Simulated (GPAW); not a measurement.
**Near-edge structure at the O K edge of CdO (Monteponite, Fm-3m)**

Aim: the near-edge shape at the O K edge of CdO (Monteponite, Fm-3m), and what the core hole does to it.

Program: GPAW 26.7.0. Level of theory: X-ray absorption from dipole matrix elements to empty bands, plane-wave PAW revPBE. Results are calculated unless marked as measured.

**1. The starting structure**

The structure is cubic, space group Fm-3m (No. 225). Conventional cell: a = 4.699 Å, b = 4.699 Å, c = 4.699 Å, α = 90.00°, β = 90.00°, γ = 90.00°. Nearest to Cd lie 6 O at 2.35 Å. Nearest to O lie 6 Cd at 2.35 Å. Farther neighbours and most contacts between anions are not listed.

**2. The field without a hole**

A plain self-consistent run shows whether there is a gap, which decides the set-up of the core-hole run.

Input file scf.py:

```python
import numpy as np
from ase import Atoms
from ase.parallel import parprint, paropen
from gpaw import GPAW, PW, FermiDirac, Mixer, MixerDif, setup_paths
from gpaw.test import gen
setup_paths.insert(0, '.')
gen('O', name='nch1s', xcname='revPBE', corehole=(1, 0, 0), write_xml=True)
from gpaw.mpi import world
world.barrier()

atoms = Atoms('CdO',
    cell=[[0, 2.3495, 2.3495],
     [2.3495, 0, 2.3495],
     [2.3495, 2.3495, 0]],
    scaled_positions=[[0, 0, 0],
     [0.5, 0.5, 0.5]],
    pbc=True)
atoms.calc = calc = GPAW(legacy_gpaw=True, mode=PW(500), xc='revPBE', setups={1: 'nch1s'},
    kpts={'size': (9, 9, 9), 'gamma': True}, occupations=FermiDirac(0.05),
    charge=0, mixer=Mixer(0.1, 5, 50), maxiter=150,
    convergence={'density': 0.0001}, txt='scf.txt')
energy = atoms.get_potential_energy() + calc.get_reference_energy()
ef = calc.get_fermi_level()
out = dict(energy=energy, fermi=ef, forces=atoms.get_forces().tolist())
parprint(f'all-electron energy {energy:.4f} eV, Fermi level {ef:.4f} eV')
ev = np.array([[calc.get_eigenvalues(k, s) for k in range(len(calc.get_ibz_k_points()))] for s in range(calc.get_number_of_spins())])
out['homo'], out['lumo'], out['counts'] = ev[ev < ef].max(), ev[ev > ef].min(), sorted(set((ev < ef).sum((0, 2)).tolist()))
out['filled'] = (ev[:, 0] < ef).sum(1).tolist()
import json
with paropen('out.json', 'w') as f:
    json.dump(out, f)
```

Launch:

```sh
$ OMP_NUM_THREADS=1 mpirun -n 4 gpaw python scf.py
```

Numbers of over 12 decimals in the logs are rounded to 6 here.

The log of the run:

```text
Input parameters:
  convergence: {density: 0.0001}
  kpts: {gamma: True,
         size: (9, 9, 9)}
  maxiter: 150
  mixer: {backend: pulay,
          beta: 0.1,
          method: separate,
          nmaxold: 5,
          weight: 50}
  mode: {ecut: 500.0,
         name: pw}
  occupations: {fixmagmom: False,
                name: fermi-dirac,
                width: 0.05}
  setups: {1: nch1s}
  xc: revPBE

Initialize ...

[... PAW data sets ...]

Reference energy: -154221.767631  # eV

Spin-paired calculation

[... convergence settings ...]
Symmetries present (total): 48
  [... symmetry matrices ...]

729 k-points: 9 x 9 x 9 Monkhorst-Pack grid
35 k-points in the irreducible part of the Brillouin zone
       k-points in crystal coordinates                weights
   0:     0.00000000    0.00000000    0.00000000          1/729
   1:     0.11111111    0.11111111    0.00000000          6/729
   2:     0.11111111    0.11111111    0.11111111          8/729
   3:     0.22222222    0.11111111    0.11111111         12/729
   4:     0.22222222    0.22222222    0.00000000          6/729
   5:     0.22222222    0.22222222    0.11111111         24/729
   6:     0.22222222    0.22222222    0.22222222          8/729
   7:     0.33333333    0.22222222    0.11111111         24/729
   8:     0.33333333    0.22222222    0.22222222         24/729
   9:     0.33333333    0.33333333   -0.33333333         12/729
          ...
  34:     0.44444444    0.44444444    0.44444444          8/729

Wave functions: Plane wave expansion
  Cutoff energy: 500.000 eV
  Number of coefficients (min, max): 644, 680
  Pulay-stress correction: 0.000000 eV/Ang^3 (de/decut=0.000000)
  Using FFTW library
  Wavefunction extrapolation:
    Improved wavefunction reuse through dual PAW basis

Occupation numbers: Fermi-Dirac:
  width: 0.0500  # eV

Eigensolver
   Davidson(niter=2)

Densities:
  Coarse grid: 18*18*18 grid
  Fine grid: 36*36*36 grid
  Total Charge: 0.000000

Density mixing:
  Method: separate
  Backend: pulay
  Linear mixing parameter: 0.1
  old densities: 5
  Width of damping distribution: 1.1
  Damping of long wavelength oscillations: 50

[... Hamiltonian set-up ...]
Number of atoms: 2
Number of atomic orbitals: 13
Number of bands in calculation: 13
Number of valence electrons: 18
Bands to converge: occupied

... initialized

Initializing position-dependent things.

Density initialized from atomic densities
Creating initial wave functions:
  13 bands from LCAO basis set

               O

       Cd

Atomic positions and initial magnetic moments

Positions:
   0 Cd     0.000000    0.000000    0.000000    ( 0.0000,  0.0000,  0.0000)
   1 O      2.349500    2.349500    2.349500    ( 0.0000,  0.0000,  0.0000)

Unit cell:
           periodic     x           y           z      points  spacing
  1. axis:    yes    0.000000    2.349500    2.349500    18     0.1507
  2. axis:    yes    2.349500    0.000000    2.349500    18     0.1507
  3. axis:    yes    2.349500    2.349500    0.000000    18     0.1507

  Lengths:   3.322695   3.322695   3.322695
  Angles:   60.000000  60.000000  60.000000

Effective grid spacing dv^(1/3) = 0.1645

iter:   1    -8.675530
iter:   2    -7.758449   -1.54  -0.98
iter:   3    -7.042765   -0.96  -1.09
iter:   4    -7.030536   -2.64  -1.44
iter:   5    -7.010881   -2.98  -1.71
iter:   6    -7.015873   -2.65  -2.52
iter:   7    -7.010917c  -3.32  -2.32
iter:   8    -7.010806c  -4.10  -2.80
iter:   9    -7.010380c  -4.18  -2.91
iter:  10    -7.010381c  -6.25  -4.44c
iter:  11    -7.010381c  -7.83c -4.49c

Converged after 11 iterations.

Dipole moment: (-0.000000, -0.000000, -0.000000) |e|*Ang

Energy contributions relative to reference atoms: (reference = -154221.767631)

Kinetic:        +28.467728
Potential:      -24.474458
External:        +0.000000
XC:             -11.041534
Entropy (-ST):   -0.000719
Local:           +0.038242
SIC:             +0.000000
--------------------------
Free energy:     -7.010741
Extrapolated:    -7.010381

Showing only first 2 kpts
 Kpt  Band  Eigenvalues  Occupancy
  0     7      5.14558    2.00000
  0     8      5.14558    2.00000
  0     9      6.12454    1.99997
  0    10     24.74925    0.00000

  1     7      5.09620    2.00000
  1     8      5.09646    2.00000
  1     9      7.68002    0.00000
  1    10     21.84791    0.00000

Fermi level: 6.68224

No gap
No difference between direct/indirect transitions

Forces in eV/Ang:
  0 Cd    0.00000    0.00000   -0.00000
  1 O    -0.00000   -0.00000    0.00000
Scalar-relativistic atomic revPBE calculation for O (Oxygen, Z=8)
Core hole in 1s state (1s occupation: 2.0)
300 radial gridpoints.
|------------------------------------------------|
|------------------------------------------------|
[... the atom generator's iteration count ...]

Energy contributions:
-------------------------
Kinetic:      +74.948550
XC:            -8.337853
Potential:   -141.669605
-------------------------
Total:        -75.058908

state      eigenvalue         ekin         rmax
-----------------------------------------------
1s^2.0 :   -18.924438    29.190860        0.129
2s^2.0 :    -0.881898     3.219331        0.871
2p^4.0 :    -0.329595     2.532042        0.821
-----------------------------------------------
(units: Bohr and Hartree)

Generating PAW setup
Kinetic energy of the core from tauc = 58.428538
Cutoffs:
rc(s)=1.300
rc(p)=1.130
rc(d)=1.170
rc(vbar)=1.300
rc(comp)=1.260
rc(nct)=1.300

Kinetic energy of the core states: 58.381721
Charge: 0.0
Core electrons: 2.0
Valence electrons: 6.0
Pseudo-core charge: 0.000732
Shape function alpha=6.299
Pseudo-electron charge 5.684612
state    eigenvalue         norm
--------------------------------
2s(2) :    -0.881898     1.082464
*s    :     0.118102
2p(4) :    -0.329595     0.879738
*p    :     0.670405
*d    :     0.000000
--------------------------------

Diagonalizing with gridspacing h=0.050

state   all-electron     PAW
-------------------------------
2s:      -0.881898    -0.883008
2p:      -0.329595    -0.333354
*d:                    0.048653
*f:                    0.076486
-------------------------------
all-electron energy -154228.7780 eV, Fermi level 6.6822 eV
```

Wall time 3.8 s (4 MPI ranks of Arm Neoverse V2, shared host); peak memory 0.16 GiB.

The mesh shows no gap, so the system is treated as a metal and the core electron is put at the Fermi level (neutral cell).

**3. Spectrum without a core hole, O atom 2**

This cheap baseline ignores the attraction of the hole: it shows the absorber's empty states as they are in the ground state. The data set with a hole of occupation 0 only carries the core orbital.

The absorber has 6 Cd at 2.35 Å (octahedral, site symmetry m-3m).

Input file xas.py:

```python
import numpy as np
from ase import Atoms
from ase.parallel import parprint, paropen
from gpaw import GPAW, PW, FermiDirac, Mixer, MixerDif, setup_paths
from gpaw.test import gen
setup_paths.insert(0, '.')
gen('O', name='nch1s', xcname='revPBE', corehole=(1, 0, 0), write_xml=True)
from gpaw.mpi import world
world.barrier()

atoms = Atoms('CdO',
    cell=[[0, 2.3495, 2.3495],
     [2.3495, 0, 2.3495],
     [2.3495, 2.3495, 0]],
    scaled_positions=[[0, 0, 0],
     [0.5, 0.5, 0.5]],
    pbc=True)
atoms.calc = calc = GPAW(legacy_gpaw=True, mode=PW(500), xc='revPBE', setups={1: 'nch1s'},
    kpts={'size': (12, 12, 12), 'gamma': True}, occupations=FermiDirac(0.1),
    charge=0, mixer=Mixer(0.1, 5, 50), maxiter=150,
    convergence={'density': 0.0001}, txt='scf.txt')
energy = atoms.get_potential_energy() + calc.get_reference_energy()
ef = calc.get_fermi_level()
out = dict(energy=energy, fermi=ef, forces=atoms.get_forces().tolist())
parprint(f'all-electron energy {energy:.4f} eV, Fermi level {ef:.4f} eV')
ev = np.array([[calc.get_eigenvalues(k, s) for k in range(len(calc.get_ibz_k_points()))] for s in range(calc.get_number_of_spins())])
out['homo'], out['lumo'], out['counts'] = ev[ev < ef].max(), ev[ev > ef].min(), sorted(set((ev < ef).sum((0, 2)).tolist()))
out['filled'] = (ev[:, 0] < ef).sum(1).tolist()

from ase.units import Ha
from gpaw.xas import dipole_matrix_elements
nb = int(calc.get_number_of_electrons() / 2) + 19
top = nb
nscf = calc.fixed_density(kpts={'size': (11, 11, 11), 'gamma': True},
    convergence={'eigenstates': 1.0}, txt='nscf.txt')
nscf.diagonalize_full_hamiltonian(nbands=nb)
cell = atoms.cell.array
ops = [cell.T @ U.T @ np.linalg.inv(cell.T) for U in nscf.wfs.kd.symmetry.op_scc]
E = np.arange(-25, 34, 0.1)
fwhm = np.interp(E, [4, 25], [0.9, 3.5])
Y, X, zero, highest = 0, 0, 1e9, 1e9
for spin in range(nscf.get_number_of_spins()):
    wfs = nscf.wfs
    A = dipole_matrix_elements(wfs.setups[1])
    eps = np.zeros((wfs.kd.nibzkpts, nb))
    d = np.zeros((3, A.shape[1], wfs.kd.nibzkpts, nb), complex)
    for kpt in wfs.kpt_u:
        if kpt.s == spin and 1 in kpt.P_ani:
            eps[kpt.k] = kpt.eps_n * Ha
            d[:, :, kpt.k] = (kpt.weight * wfs.nspins / 2) ** 0.5 * np.inner(A, kpt.P_ani[1])
    world.sum(eps)
    world.sum(d)
    T = np.einsum('amkn,bmkn->abkn', d, d.conj()).real
    T = sum(np.einsum('ai,ijkn,bj->abkn', R, T, R) for R in ops) / len(ops)
    empty = eps > ef
    zero, highest = min(zero, eps[empty].min()), min(highest, eps[:, top - 1].min())
    lines = [(eps, T, empty)] if spin == 0 else lines + [(eps, T, empty)]
for eps, T, empty in lines:
    f = np.einsum('aakn->akn', T).reshape(3, -1)
    x = eps.ravel() - zero
    w = np.interp(x, E, fwhm) / 2.35482
    g = np.exp(-0.5 * ((E[:, None] - x) / w) ** 2) / (w * (2 * np.pi) ** 0.5)
    Y = Y + (f * empty.ravel()) @ g.T
    X = X + (f * ~empty.ravel()) @ g.T
out.update(E=E.round(2).tolist(), xas=Y.tolist(), xes=X.tolist(), zero=zero, valid=highest - zero, nk=len(eps), nb=nb)
for i in range(0, len(E), 10):
    parprint(f'{E[i]:7.2f}', *(f'{v:10.3e}' for v in Y[:, i]))
import json
with paropen('out.json', 'w') as f:
    json.dump(out, f)
```

Launch:

```sh
$ OMP_NUM_THREADS=1 mpirun -n 4 gpaw python xas.py
```

The log of the run:

```text
Input parameters:
  convergence: {density: 0.0001}
  kpts: {gamma: True,
         size: (12, 12, 12)}
  maxiter: 150
  mixer: {backend: pulay,
          beta: 0.1,
          method: separate,
          nmaxold: 5,
          weight: 50}
  mode: {ecut: 500.0,
         name: pw}
  occupations: {fixmagmom: False,
                name: fermi-dirac,
                width: 0.1}
  setups: {1: nch1s}
  xc: revPBE

[...]
*p    :     0.670405
*d    :     0.000000
--------------------------------

Diagonalizing with gridspacing h=0.050

state   all-electron     PAW
-------------------------------
2s:      -0.881898    -0.883008
2p:      -0.329595    -0.333354
*d:                    0.048653
*f:                    0.076486
-------------------------------
all-electron energy -154228.7741 eV, Fermi level 6.8415 eV
[...]
32.00  5.410e-05  5.410e-05  5.410e-05
  33.00  7.331e-05  7.331e-05  7.331e-05
[key lines of the parts left out:]
Converged after 11 iterations.
Dipole moment: (-0.000000, -0.000000, -0.000000) |e|*Ang
Free energy:     -7.008068
Fermi level: 6.84149
```

The job ended after 15 s (4 MPI ranks; peak memory 0.22 GiB; 58 s of CPU time).

The O K spectrum, O atom 2, no core hole (energy from the lowest empty level; intensity scaled to a mean of 1 over the first 20 eV):

| E (eV) | intensity |
| --- | --- |
| -2.0 | 0.00 |
| -1.4 | 0.00 |
| -0.8 | 0.00 |
| -0.2 | 0.04 |
| 0.4 | 0.09 |
| 1.0 | 0.21 |
| 1.6 | 0.31 |
| 2.2 | 0.55 |
| 2.8 | 0.76 |
| 3.4 | 1.27 |
| 4.0 | 1.82 |
| 4.6 | 1.90 |
| 5.2 | 1.87 |
| 5.8 | 1.60 |
| 6.4 | 1.58 |
| 7.0 | 1.95 |
| 7.6 | 2.47 |
| 8.2 | 2.74 |
| 8.8 | 2.36 |
| 9.4 | 1.73 |
| 10.0 | 1.16 |
| 10.6 | 0.85 |
| 11.2 | 0.89 |
| 11.8 | 1.11 |
| 12.4 | 1.17 |
| 13.0 | 0.96 |
| 13.6 | 0.66 |
| 14.2 | 0.46 |
| 14.8 | 0.36 |
| 15.4 | 0.32 |
| 16.0 | 0.30 |
| 16.6 | 0.27 |
| 17.2 | 0.25 |
| 17.8 | 0.25 |
| 18.4 | 0.26 |
| 19.0 | 0.30 |
| 19.6 | 0.34 |
| 20.2 | 0.39 |
| 20.8 | 0.45 |
| 21.4 | 0.54 |
| 22.0 | 0.68 |
| 22.6 | 0.89 |
| 23.2 | 1.15 |
| 23.8 | 1.42 |
| 24.4 | 1.64 |
| 25.0 | 1.77 |
| 25.6 | 1.77 |
| 26.2 | 1.65 |
| 26.8 | 1.45 |
| 27.4 | 1.22 |
| 28.0 | 0.99 |
| 28.6 | 0.78 |
| 29.2 | 0.61 |
| 29.8 | 0.50 |
| 30.4 | 0.47 |
| 31.0 | 0.51 |
| 31.6 | 0.61 |

Main maxima below 24 eV (height): 4.3 eV (1.97), 8.2 eV (2.74) and 12.2 eV (1.18). A K edge sees empty p states on the absorber.

The same matrix elements for filled bands give the O K emission of O atom 2 (ground-state approximation; energy from the lowest empty level, largest value 1):

```
E (eV)  emission
-24.00      0.00
-23.25      0.00
-22.50      0.00
-21.75      0.00
-21.00      0.00
-20.25      0.00
-19.50      0.00
-18.75      0.00
-18.00      0.00
-17.25      0.00
-16.50      0.00
-15.75      0.00
-15.00      0.00
-14.25      0.00
-13.50      0.00
-12.75      0.00
-12.00      0.00
-11.25      0.00
-10.50      0.00
 -9.75      0.00
 -9.00      0.00
 -8.25      0.06
 -7.50      0.25
 -6.75      0.09
 -6.00      0.01
 -5.25      0.01
 -4.50      0.29
 -3.75      0.56
 -3.00      0.51
 -2.25      0.88
 -1.50      0.98
 -0.75      0.67
  0.00      0.08
  0.75      0.00
  1.50      0.00
  2.25      0.00
  3.00      0.00
```

Emission maxima: -7.4 eV (0.25), -4.0 eV (0.59) and -1.8 eV (1.00).

**4. Supercell without a hole, the energy reference**

The photon energy needs a difference of total energies, so the cell and mesh of the coming hole run are first run without a hole.

Changes to scf.py since step 2:

```diff
@@ -10,11 +10,25 @@
 
-atoms = Atoms('CdO',
-    cell=[[0, 2.3495, 2.3495],
-     [2.3495, 0, 2.3495],
-     [2.3495, 2.3495, 0]],
+atoms = Atoms('Cd8O8',
+    cell=[[0, 4.699, 4.699],
+     [4.699, 0, 4.699],
+     [4.699, 4.699, 0]],
     scaled_positions=[[0, 0, 0],
-     [0.5, 0.5, 0.5]],
+     [0, 0, 0.5],
+     [0, 0.5, 0],
+     [0.5, 0, 0],
+     [0, 0.5, 0.5],
+     [0.5, 0, 0.5],
+     [0.5, 0.5, 0],
+     [0.5, 0.5, 0.5],
+     [0.25, 0.25, 0.25],
+     [0.25, 0.25, 0.75],
+     [0.25, 0.75, 0.25],
+     [0.75, 0.25, 0.25],
+     [0.25, 0.75, 0.75],
+     [0.75, 0.25, 0.75],
+     [0.75, 0.75, 0.25],
+     [0.75, 0.75, 0.75]],
     pbc=True)
-atoms.calc = calc = GPAW(legacy_gpaw=True, mode=PW(500), xc='revPBE', setups={1: 'nch1s'},
-    kpts={'size': (9, 9, 9), 'gamma': True}, occupations=FermiDirac(0.05),
+atoms.calc = calc = GPAW(legacy_gpaw=True, mode=PW(500), xc='revPBE', setups={8: 'nch1s'},
+    kpts={'size': (5, 5, 5), 'gamma': True}, occupations=FermiDirac(0.1),
     charge=0, mixer=Mixer(0.1, 5, 50), maxiter=150,
```

Launch:

```sh
$ OMP_NUM_THREADS=1 mpirun -n 4 gpaw python scf.py
```

The log of the run:

```text
Input parameters:
  convergence: {density: 0.0001}
  kpts: {gamma: True,
         size: (5, 5, 5)}
  maxiter: 150
  mixer: {backend: pulay,
          beta: 0.1,
          method: separate,
          nmaxold: 5,
          weight: 50}
  mode: {ecut: 500.0,
         name: pw}
  occupations: {fixmagmom: False,
                name: fermi-dirac,
                width: 0.1}
  setups: {8: nch1s}
  xc: revPBE

Initialize ...

[...]
2s(2) :    -0.881898     1.082464
*s    :     0.118102
2p(4) :    -0.329595     0.879738
*p    :     0.670405
*d    :     0.000000
--------------------------------

Diagonalizing with gridspacing h=0.050

state   all-electron     PAW
-------------------------------
2s:      -0.881898    -0.883008
2p:      -0.329595    -0.333354
*d:                    0.048653
*f:                    0.076486
-------------------------------
all-electron energy -1233830.2443 eV, Fermi level 6.8831 eV
[key lines of the parts left out:]
Converged after 13 iterations.
Dipole moment: (-0.000000, -0.000000, -0.000000) |e|*Ang
Free energy:    -56.113305
Fermi level: 6.88307
```

It took 37 s on 4 MPI ranks; peak memory 0.28 GiB; 2.5 min of CPU time.

Reference energy: -1233830.244 eV with the cores included.

[end of part 1 of 3]

[Banner, clock and machine lines of the logs are left out without a mark of their own.]

[Logs are printed without paths, hosts, clocks, repeated set-up lines and the standing remarks that a program may print on its own settings, such as how far it seeks lower states.]

[Hosts, paths, dates, database ids (printed as entryN), source tags and the programs' standing remarks are cut or masked in the printed files.]

[Lists of maxima count a maximum above −3 eV only where it reaches 4 % of the highest in the window and stands out from its surroundings by 2 % of it (1.5 % where it reaches 55 %); shoulders and weaker maxima are passed over, and of the rest the first, up to two pre-edge ones and the few strongest are named.]
